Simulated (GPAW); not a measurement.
**Li K-edge XANES of LiB (P6_3/mmc)**

What does one-electron theory with a core hole give for the Li K edge of LiB (P6_3/mmc)?

Program: GPAW 26.7.0. Level of theory: X-ray absorption from dipole matrix elements to empty bands, plane-wave PAW LDA. Results are calculated unless marked as measured.

Most raw output is cut from this account.

### Step 1. Set-up

Symmetry: P6_3/mmc, No. 194, hexagonal system. The conventional cell has a = 4.010 Å, b = 4.010 Å, c = 3.095 Å, α = 90.00°, β = 90.00°, γ = 120.00°. Nearest to B lie 2 B at 1.55 Å and 9 Li at 2.32 to 2.78 Å. Nearest to Li lie 9 B at 2.32 to 2.78 Å and 6 Li at 2.78 Å. Farther neighbours are not listed.

Structure file:

```cif
data_structure
_symmetry_space_group_name_H-M 'P 1'
_symmetry_Int_Tables_number 1
_cell_length_a 4.0097
_cell_length_b 4.0097
_cell_length_c 3.0954
_cell_angle_alpha 90.000
_cell_angle_beta 90.000
_cell_angle_gamma 120.000
_cell_volume 43.10
loop_
_atom_site_label
_atom_site_type_symbol
_atom_site_fract_x
_atom_site_fract_y
_atom_site_fract_z
_atom_site_occupancy
B1 B 0.00000 0.00000 0.75000 1
B2 B 0.00000 0.00000 0.25000 1
Li3 Li 0.66667 0.33333 0.75000 1
Li4 Li 0.33333 0.66667 0.25000 1
```

### Step 2. The field without a hole

The ground state comes first: it tells whether the system has a gap, which decides how the excited electron is treated.

scf.py reads:

```python
import numpy as np
from ase import Atoms
from ase.parallel import parprint, paropen
from gpaw import GPAW, PW, FermiDirac, Mixer, MixerDif, setup_paths
from gpaw.test import gen
setup_paths.insert(0, '.')
gen('Li', name='nch1s', xcname='LDA', corehole=(1, 0, 0), write_xml=True)
from gpaw.mpi import world
world.barrier()

atoms = Atoms('B2Li2',
    cell=[[4.00970383, 0, 0],
     [-2.00485191, 3.47250537, 0],
     [0, 0, 3.09538022]],
    scaled_positions=[[0, 0, 0.75],
     [0, 0, 0.25],
     [0.66666667, 0.33333333, 0.75],
     [0.33333333, 0.66666667, 0.25]],
    pbc=True)
atoms.calc = calc = GPAW(legacy_gpaw=True, mode=PW(500), xc='LDA', setups={2: 'nch1s'},
    kpts={'size': (7, 7, 8), 'gamma': True}, occupations=FermiDirac(0.05),
    charge=0, mixer=Mixer(0.1, 5, 50), maxiter=150,
    convergence={'density': 0.0001}, txt='scf.txt')
energy = atoms.get_potential_energy() + calc.get_reference_energy()
ef = calc.get_fermi_level()
out = dict(energy=energy, fermi=ef, forces=atoms.get_forces().tolist())
parprint(f'all-electron energy {energy:.4f} eV, Fermi level {ef:.4f} eV')
ev = np.array([[calc.get_eigenvalues(k, s) for k in range(len(calc.get_ibz_k_points()))] for s in range(calc.get_number_of_spins())])
out['homo'], out['lumo'], out['counts'] = ev[ev < ef].max(), ev[ev > ef].min(), sorted(set((ev < ef).sum((0, 2)).tolist()))
out['filled'] = (ev[:, 0] < ef).sum(1).tolist()
import json
with paropen('out.json', 'w') as f:
    json.dump(out, f)
```

On the command line:

```sh
OMP_NUM_THREADS=1 mpirun -n 4 gpaw python scf.py
```

Elapsed: 8.5 s, on 4 MPI ranks of Arm Neoverse V2, shared host; peak memory 0.19 GiB; 34 s of CPU time.

The mesh shows no gap, so the system is treated as a metal and the core electron is put at the Fermi level (neutral cell).

### Step 3. Spectrum without a core hole, Li atom 3

Without a hole the spectrum is the empty density of states of the right symmetry on the absorber, weighted by matrix elements. It needs only the small cell and serves as the baseline. The data set with a hole of occupation 0 only carries the core orbital.

The absorber has 3 B at 2.32 Å (trigonal planar, site symmetry -6m2).

xas.py reads:

```python
import numpy as np
from ase import Atoms
from ase.parallel import parprint, paropen
from gpaw import GPAW, PW, FermiDirac, Mixer, MixerDif, setup_paths
from gpaw.test import gen
setup_paths.insert(0, '.')
gen('Li', name='nch1s', xcname='LDA', corehole=(1, 0, 0), write_xml=True)
from gpaw.mpi import world
world.barrier()

atoms = Atoms('B2Li2',
    cell=[[4.00970383, 0, 0],
     [-2.00485191, 3.47250537, 0],
     [0, 0, 3.09538022]],
    scaled_positions=[[0, 0, 0.75],
     [0, 0, 0.25],
     [0.66666667, 0.33333333, 0.75],
     [0.33333333, 0.66666667, 0.25]],
    pbc=True)
atoms.calc = calc = GPAW(legacy_gpaw=True, mode=PW(500), xc='LDA', setups={2: 'nch1s'},
    kpts={'size': (10, 10, 11), 'gamma': True}, occupations=FermiDirac(0.1),
    charge=0, mixer=Mixer(0.1, 5, 50), maxiter=150,
    convergence={'density': 0.0001}, txt='scf.txt')
energy = atoms.get_potential_energy() + calc.get_reference_energy()
ef = calc.get_fermi_level()
out = dict(energy=energy, fermi=ef, forces=atoms.get_forces().tolist())
parprint(f'all-electron energy {energy:.4f} eV, Fermi level {ef:.4f} eV')
ev = np.array([[calc.get_eigenvalues(k, s) for k in range(len(calc.get_ibz_k_points()))] for s in range(calc.get_number_of_spins())])
out['homo'], out['lumo'], out['counts'] = ev[ev < ef].max(), ev[ev > ef].min(), sorted(set((ev < ef).sum((0, 2)).tolist()))
out['filled'] = (ev[:, 0] < ef).sum(1).tolist()

from ase.units import Ha
from gpaw.xas import dipole_matrix_elements
nb = int(calc.get_number_of_electrons() / 2) + 29
top = nb
nscf = calc.fixed_density(kpts={'size': (9, 9, 10), 'gamma': True},
    convergence={'eigenstates': 1.0}, txt='nscf.txt')
nscf.diagonalize_full_hamiltonian(nbands=nb)
cell = atoms.cell.array
ops = [cell.T @ U.T @ np.linalg.inv(cell.T) for U in nscf.wfs.kd.symmetry.op_scc]
E = np.arange(-25, 34, 0.1)
fwhm = np.interp(E, [4, 25], [0.9, 3.5])
Y, X, zero, highest = 0, 0, 1e9, 1e9
for spin in range(nscf.get_number_of_spins()):
    wfs = nscf.wfs
    A = dipole_matrix_elements(wfs.setups[2])
    eps = np.zeros((wfs.kd.nibzkpts, nb))
    d = np.zeros((3, A.shape[1], wfs.kd.nibzkpts, nb), complex)
    for kpt in wfs.kpt_u:
        if kpt.s == spin and 2 in kpt.P_ani:
            eps[kpt.k] = kpt.eps_n * Ha
            d[:, :, kpt.k] = (kpt.weight * wfs.nspins / 2) ** 0.5 * np.inner(A, kpt.P_ani[2])
    world.sum(eps)
    world.sum(d)
    T = np.einsum('amkn,bmkn->abkn', d, d.conj()).real
    T = sum(np.einsum('ai,ijkn,bj->abkn', R, T, R) for R in ops) / len(ops)
    empty = eps > ef
    zero, highest = min(zero, eps[empty].min()), min(highest, eps[:, top - 1].min())
    lines = [(eps, T, empty)] if spin == 0 else lines + [(eps, T, empty)]
for eps, T, empty in lines:
    f = np.einsum('aakn->akn', T).reshape(3, -1)
    x = eps.ravel() - zero
    w = np.interp(x, E, fwhm) / 2.35482
    g = np.exp(-0.5 * ((E[:, None] - x) / w) ** 2) / (w * (2 * np.pi) ** 0.5)
    Y = Y + (f * empty.ravel()) @ g.T
    X = X + (f * ~empty.ravel()) @ g.T
out.update(E=E.round(2).tolist(), xas=Y.tolist(), xes=X.tolist(), zero=zero, valid=highest - zero, nk=len(eps), nb=nb)
for i in range(0, len(E), 10):
    parprint(f'{E[i]:7.2f}', *(f'{v:10.3e}' for v in Y[:, i]))
import json
with paropen('out.json', 'w') as f:
    json.dump(out, f)
```

On the command line:

```sh
OMP_NUM_THREADS=1 mpirun -n 4 gpaw python xas.py
```

Wall time 5.8 min (4 MPI ranks); peak memory 0.47 GiB; 23 min of CPU time.

The Li K spectrum, Li atom 3, no core hole (energy from the lowest empty level; intensity scaled to a mean of 1 over the first 20 eV; polarised curves are means over the symmetry-equivalent atoms):

```
E (eV)  isotropic  ε ⊥ c  ε ∥ c
  -2.0       0.00   0.00   0.00
  -1.5       0.00   0.00   0.00
  -1.0       0.00   0.00   0.00
  -0.5       0.02   0.01   0.02
   0.0       0.11   0.09   0.14
   0.5       0.19   0.17   0.24
   1.0       0.18   0.14   0.26
   1.5       0.22   0.15   0.38
   2.0       0.28   0.19   0.45
   2.5       0.30   0.22   0.46
   3.0       0.44   0.38   0.56
   3.5       0.65   0.62   0.72
   4.0       0.83   0.84   0.81
   4.5       1.04   1.05   1.03
   5.0       1.15   1.13   1.19
   5.5       1.13   1.11   1.18
   6.0       1.05   1.00   1.13
   6.5       0.95   0.93   0.99
   7.0       0.82   0.89   0.69
   7.5       0.73   0.89   0.39
   8.0       0.79   1.00   0.36
   8.5       0.93   1.09   0.62
   9.0       1.02   1.04   0.98
   9.5       0.97   0.84   1.23
  10.0       0.93   0.65   1.47
  10.5       1.07   0.65   1.90
  11.0       1.39   0.86   2.44
  11.5       1.76   1.21   2.86
  12.0       2.03   1.59   2.93
  12.5       2.13   1.90   2.60
  13.0       2.11   2.14   2.05
  13.5       2.01   2.25   1.53
  14.0       1.84   2.19   1.13
  14.5       1.63   2.02   0.86
  15.0       1.43   1.83   0.65
  15.5       1.25   1.64   0.48
  16.0       1.08   1.43   0.36
  16.5       0.90   1.20   0.29
  17.0       0.75   0.98   0.29
  17.5       0.66   0.82   0.35
  18.0       0.64   0.73   0.45
  18.5       0.67   0.71   0.57
  19.0       0.72   0.74   0.68
  19.5       0.76   0.77   0.75
  20.0       0.79   0.80   0.79
  20.5       0.80   0.81   0.80
  21.0       0.79   0.80   0.79
  21.5       0.77   0.76   0.79
  22.0       0.74   0.71   0.78
  22.5       0.69   0.66   0.77
  23.0       0.66   0.60   0.76
  23.5       0.63   0.56   0.76
  24.0       0.61   0.53   0.77
  24.5       0.61   0.52   0.79
  25.0       0.62   0.53   0.81
  25.5       0.63   0.54   0.82
  26.0       0.65   0.56   0.83
  26.5       0.65   0.57   0.82
  27.0       0.66   0.58   0.81
  27.5       0.66   0.59   0.79
  28.0       0.65   0.59   0.78
  28.5       0.65   0.59   0.76
  29.0       0.64   0.59   0.75
  29.5       0.63   0.58   0.73
  30.0       0.61   0.56   0.71
  30.5       0.60   0.55   0.69
  31.0       0.58   0.53   0.67
  31.5       0.56   0.53   0.64
```

Main maxima below 24 eV (height): 5.1 eV (1.15), 9.0 eV (1.02), 12.6 eV (2.14) and 20.5 eV (0.80). A K edge sees empty p states on the absorber.

The same matrix elements for filled bands give the Li K emission of Li atom 3 (ground-state approximation; energy from the lowest empty level, largest value 1):

```
E (eV)  emission
-24.00      0.00
-23.25      0.00
-22.50      0.00
-21.75      0.00
-21.00      0.00
-20.25      0.00
-19.50      0.00
-18.75      0.00
-18.00      0.00
-17.25      0.00
-16.50      0.00
-15.75      0.00
-15.00      0.00
-14.25      0.00
-13.50      0.00
-12.75      0.00
-12.00      0.00
-11.25      0.00
-10.50      0.03
 -9.75      0.22
 -9.00      0.21
 -8.25      0.14
 -7.50      0.12
 -6.75      0.09
 -6.00      0.08
 -5.25      0.10
 -4.50      0.32
 -3.75      0.67
 -3.00      0.98
 -2.25      0.92
 -1.50      0.81
 -0.75      0.44
  0.00      0.14
  0.75      0.01
  1.50      0.00
  2.25      0.00
  3.00      0.00
```

Emission maxima: -9.4 eV (0.26) and -2.8 eV (1.00).

### Step 4. Supercell without a hole, the energy reference

The photon energy needs a difference of total energies, so the cell and mesh of the coming hole run are first run without a hole.

scf.py: that of step 2 with these lines changed.

```diff
@@ -10,13 +10,33 @@
 
-atoms = Atoms('B2Li2',
-    cell=[[4.00970383, 0, 0],
-     [-2.00485191, 3.47250537, 0],
-     [0, 0, 3.09538022]],
-    scaled_positions=[[0, 0, 0.75],
-     [0, 0, 0.25],
-     [0.66666667, 0.33333333, 0.75],
-     [0.33333333, 0.66666667, 0.25]],
+atoms = Atoms('B12Li12',
+    cell=[[0, -6.94501075, 0],
+     [6.01455574, -3.47250537, 0],
+     [-2.00485191, 3.47250537, 6.19076044]],
+    scaled_positions=[[0.125, 0.125, 0.375],
+     [0.45833333, 0.45833333, 0.375],
+     [0.29166667, 0.29166667, 0.875],
+     [0.79166667, 0.79166667, 0.375],
+     [0.625, 0.625, 0.875],
+     [0.95833333, 0.95833333, 0.875],
+     [0.04166667, 0.04166667, 0.125],
+     [0.375, 0.375, 0.125],
+     [0.20833333, 0.20833333, 0.625],
+     [0.70833333, 0.70833333, 0.125],
+     [0.54166667, 0.54166667, 0.625],
+     [0.875, 0.875, 0.625],
+     [0.79166667, 0.45833333, 0.375],
+     [0.125, 0.79166667, 0.375],
+     [0.95833333, 0.625, 0.875],
+     [0.45833333, 0.125, 0.375],
+     [0.29166667, 0.95833333, 0.875],
+     [0.625, 0.29166667, 0.875],
+     [0.70833333, 0.04166667, 0.125],
+     [0.04166667, 0.375, 0.125],
+     [0.875, 0.20833333, 0.625],
+     [0.375, 0.70833333, 0.125],
+     [0.20833333, 0.54166667, 0.625],
+     [0.54166667, 0.875, 0.625]],
     pbc=True)
-atoms.calc = calc = GPAW(legacy_gpaw=True, mode=PW(500), xc='LDA', setups={2: 'nch1s'},
-    kpts={'size': (7, 7, 8), 'gamma': True}, occupations=FermiDirac(0.05),
+atoms.calc = calc = GPAW(legacy_gpaw=True, mode=PW(500), xc='LDA', setups={12: 'nch1s'},
+    kpts={'size': (5, 5, 5), 'gamma': True}, occupations=FermiDirac(0.1),
     charge=0, mixer=Mixer(0.1, 5, 50), maxiter=150,
```

On the command line:

```sh
OMP_NUM_THREADS=1 mpirun -n 4 gpaw python scf.py
```

Run time: 82 s. Hardware: 4 MPI ranks; peak memory 0.45 GiB.

Reference energy: -10463.962 eV with the cores included.

### Step 5. Spectrum with XCH, Li atom 3

The holes are 6.9 Å apart. In GPAW the data set carries the hole's charge, so charge=0 means a charged cell and charge=-1 a neutral one. The excited electron is kept in the cell, where it fills the lowest empty states and screens the hole. After the field has converged, empty bands are computed with the density fixed and the dipole matrix elements are summed.

xas.py reads:

```python
import numpy as np
from ase import Atoms
from ase.parallel import parprint, paropen
from gpaw import GPAW, PW, FermiDirac, Mixer, MixerDif, setup_paths
from gpaw.test import gen
setup_paths.insert(0, '.')
gen('Li', name='fch1s', xcname='LDA', corehole=(1, 0, 1), write_xml=True)
from gpaw.mpi import world
world.barrier()

atoms = Atoms('B12Li12',
    cell=[[0, -6.94501075, 0],
     [6.01455574, -3.47250537, 0],
     [-2.00485191, 3.47250537, 6.19076044]],
    scaled_positions=[[0.125, 0.125, 0.375],
     [0.45833333, 0.45833333, 0.375],
     [0.29166667, 0.29166667, 0.875],
     [0.79166667, 0.79166667, 0.375],
     [0.625, 0.625, 0.875],
     [0.95833333, 0.95833333, 0.875],
     [0.04166667, 0.04166667, 0.125],
     [0.375, 0.375, 0.125],
     [0.20833333, 0.20833333, 0.625],
     [0.70833333, 0.70833333, 0.125],
     [0.54166667, 0.54166667, 0.625],
     [0.875, 0.875, 0.625],
     [0.79166667, 0.45833333, 0.375],
     [0.125, 0.79166667, 0.375],
     [0.95833333, 0.625, 0.875],
     [0.45833333, 0.125, 0.375],
     [0.29166667, 0.95833333, 0.875],
     [0.625, 0.29166667, 0.875],
     [0.70833333, 0.04166667, 0.125],
     [0.04166667, 0.375, 0.125],
     [0.875, 0.20833333, 0.625],
     [0.375, 0.70833333, 0.125],
     [0.20833333, 0.54166667, 0.625],
     [0.54166667, 0.875, 0.625]],
    pbc=True)
atoms.calc = calc = GPAW(legacy_gpaw=True, mode=PW(500), xc='LDA', setups={12: 'fch1s'},
    kpts={'size': (5, 5, 5), 'gamma': True}, occupations=FermiDirac(0.1),
    charge=-1, mixer=Mixer(0.1, 5, 50), maxiter=150,
    convergence={'density': 0.0001}, txt='scf.txt')
energy = atoms.get_potential_energy() + calc.get_reference_energy()
ef = calc.get_fermi_level()
out = dict(energy=energy, fermi=ef, forces=atoms.get_forces().tolist())
parprint(f'all-electron energy {energy:.4f} eV, Fermi level {ef:.4f} eV')
ev = np.array([[calc.get_eigenvalues(k, s) for k in range(len(calc.get_ibz_k_points()))] for s in range(calc.get_number_of_spins())])
out['homo'], out['lumo'], out['counts'] = ev[ev < ef].max(), ev[ev > ef].min(), sorted(set((ev < ef).sum((0, 2)).tolist()))
out['filled'] = (ev[:, 0] < ef).sum(1).tolist()

from ase.units import Ha
from gpaw.xas import dipole_matrix_elements
nb = int(calc.get_number_of_electrons() / 2) + 156
top, nb = nb, nb + 8 + nb // 12
nscf = calc.fixed_density(kpts={'size': (6, 6, 6), 'gamma': True}, nbands=nb,
    convergence={'bands': top, 'eigenstates': 1e-5}, maxiter=60, txt='nscf.txt')
cell = atoms.cell.array
ops = [cell.T @ U.T @ np.linalg.inv(cell.T) for U in nscf.wfs.kd.symmetry.op_scc]
E = np.arange(-6, 34, 0.1)
fwhm = np.interp(E, [4, 25], [0.9, 3.5])
Y, X, zero, highest = 0, 0, 1e9, 1e9
for spin in range(nscf.get_number_of_spins()):
    wfs = nscf.wfs
    A = dipole_matrix_elements(wfs.setups[12])
    eps = np.zeros((wfs.kd.nibzkpts, nb))
    d = np.zeros((3, A.shape[1], wfs.kd.nibzkpts, nb), complex)
    for kpt in wfs.kpt_u:
        if kpt.s == spin and 12 in kpt.P_ani:
            eps[kpt.k] = kpt.eps_n * Ha
            d[:, :, kpt.k] = (kpt.weight * wfs.nspins / 2) ** 0.5 * np.inner(A, kpt.P_ani[12])
    world.sum(eps)
    world.sum(d)
    T = np.einsum('amkn,bmkn->abkn', d, d.conj()).real
    T = sum(np.einsum('ai,ijkn,bj->abkn', R, T, R) for R in ops) / len(ops)
    empty = eps > ef
    zero, highest = min(zero, eps[empty].min()), min(highest, eps[:, top - 1].min())
    lines = [(eps, T, empty)] if spin == 0 else lines + [(eps, T, empty)]
for eps, T, empty in lines:
    f = np.einsum('aakn->akn', T).reshape(3, -1)
    x = eps.ravel() - zero
    w = np.interp(x, E, fwhm) / 2.35482
    g = np.exp(-0.5 * ((E[:, None] - x) / w) ** 2) / (w * (2 * np.pi) ** 0.5)
    Y = Y + (f * empty.ravel()) @ g.T
    X = X + (f * ~empty.ravel()) @ g.T
out.update(E=E.round(2).tolist(), xas=Y.tolist(), xes=X.tolist(), zero=zero, valid=highest - zero, nk=len(eps), nb=nb)
for i in range(0, len(E), 10):
    parprint(f'{E[i]:7.2f}', *(f'{v:10.3e}' for v in Y[:, i]))
import json
with paropen('out.json', 'w') as f:
    json.dump(out, f)
```

On the command line:

```sh
OMP_NUM_THREADS=1 mpirun -n 4 gpaw python xas.py
```

It took 17 min on 4 MPI ranks; peak memory 1.4 GiB.

The Li K spectrum, Li atom 3, excited-electron core hole (neutral cell) (energy from the lowest empty level; intensity scaled to a mean of 1 over the first 20 eV; polarised curves are means over the symmetry-equivalent atoms):

```
E (eV)  isotropic  ε ⊥ c  ε ∥ c
  -2.0       0.00   0.00   0.00
  -1.4       0.00   0.00   0.00
  -0.8       0.01   0.00   0.01
  -0.2       0.12   0.08   0.19
   0.4       0.36   0.23   0.61
   1.0       0.51   0.31   0.90
   1.6       0.64   0.41   1.09
   2.2       1.15   0.91   1.64
   2.8       1.78   1.83   1.67
   3.4       2.02   2.25   1.58
   4.0       2.00   1.93   2.12
   4.6       1.56   1.59   1.51
   5.2       1.16   1.17   1.13
   5.8       1.05   1.07   1.01
   6.4       0.92   1.01   0.73
   7.0       0.93   1.09   0.62
   7.6       1.17   1.24   1.02
   8.2       1.43   1.22   1.85
   8.8       1.49   1.02   2.41
   9.4       1.39   0.98   2.21
  10.0       1.48   1.34   1.74
  10.6       1.69   1.82   1.41
  11.2       1.65   1.94   1.05
  11.8       1.35   1.67   0.70
  12.4       1.04   1.33   0.48
  13.0       0.84   1.08   0.37
  13.6       0.70   0.89   0.32
  14.2       0.60   0.75   0.29
  14.8       0.51   0.65   0.25
  15.4       0.43   0.54   0.21
  16.0       0.36   0.44   0.20
  16.6       0.33   0.37   0.25
  17.2       0.37   0.36   0.38
  17.8       0.45   0.40   0.55
  18.4       0.54   0.46   0.69
  19.0       0.60   0.51   0.78
  19.6       0.63   0.55   0.80
  20.2       0.63   0.56   0.78
  20.8       0.61   0.54   0.76
  21.4       0.59   0.51   0.75
  22.0       0.56   0.48   0.74
  22.6       0.55   0.45   0.74
  23.2       0.54   0.44   0.74
  23.8       0.55   0.45   0.75
  24.4       0.57   0.48   0.75
  25.0       0.58   0.51   0.73
  25.6       0.59   0.53   0.70
  26.2       0.59   0.55   0.66
  26.8       0.58   0.56   0.62
  27.4       0.57   0.55   0.59
  28.0       0.56   0.55   0.57
  28.6       0.54   0.54   0.55
  29.2       0.52   0.52   0.53
  29.8       0.51   0.50   0.51
  30.4       0.49   0.49   0.48
```

Main maxima below 24 eV (height): 3.6 eV (2.03), 8.6 eV (1.50), 10.8 eV (1.71) and 19.9 eV (0.63). 

The total-energy difference is 57.06 eV. One term is added: -3.34 eV, since the hole is spin-paired here and a spin-polarised one costs that much less in the free atom (computed apart). The photon energy is then 53.72 eV. The tabulated edge of the element is 54.7 eV. The functional leaves an error in such absolute values: in the free atom LDA prices this hole 1.0 eV below PBE (computed apart), and PBE is itself good to a few eV.

(Continued in part 2 of 2.)

[Logs are printed without paths, hosts, clocks, repeated set-up lines and the standing remarks that a program may print on its own settings, such as how far it seeks lower states.]

[Hosts, paths, dates, database ids (printed as entryN), source tags and the programs' standing remarks are cut or masked in the printed files.]

[Lists of maxima count a maximum above −3 eV only where it reaches 4 % of the highest in the window and stands out from its surroundings by 2 % of it (1.5 % where it reaches 55 %); shoulders and weaker maxima are passed over, and of the rest the first, up to two pre-edge ones and the few strongest are named.]
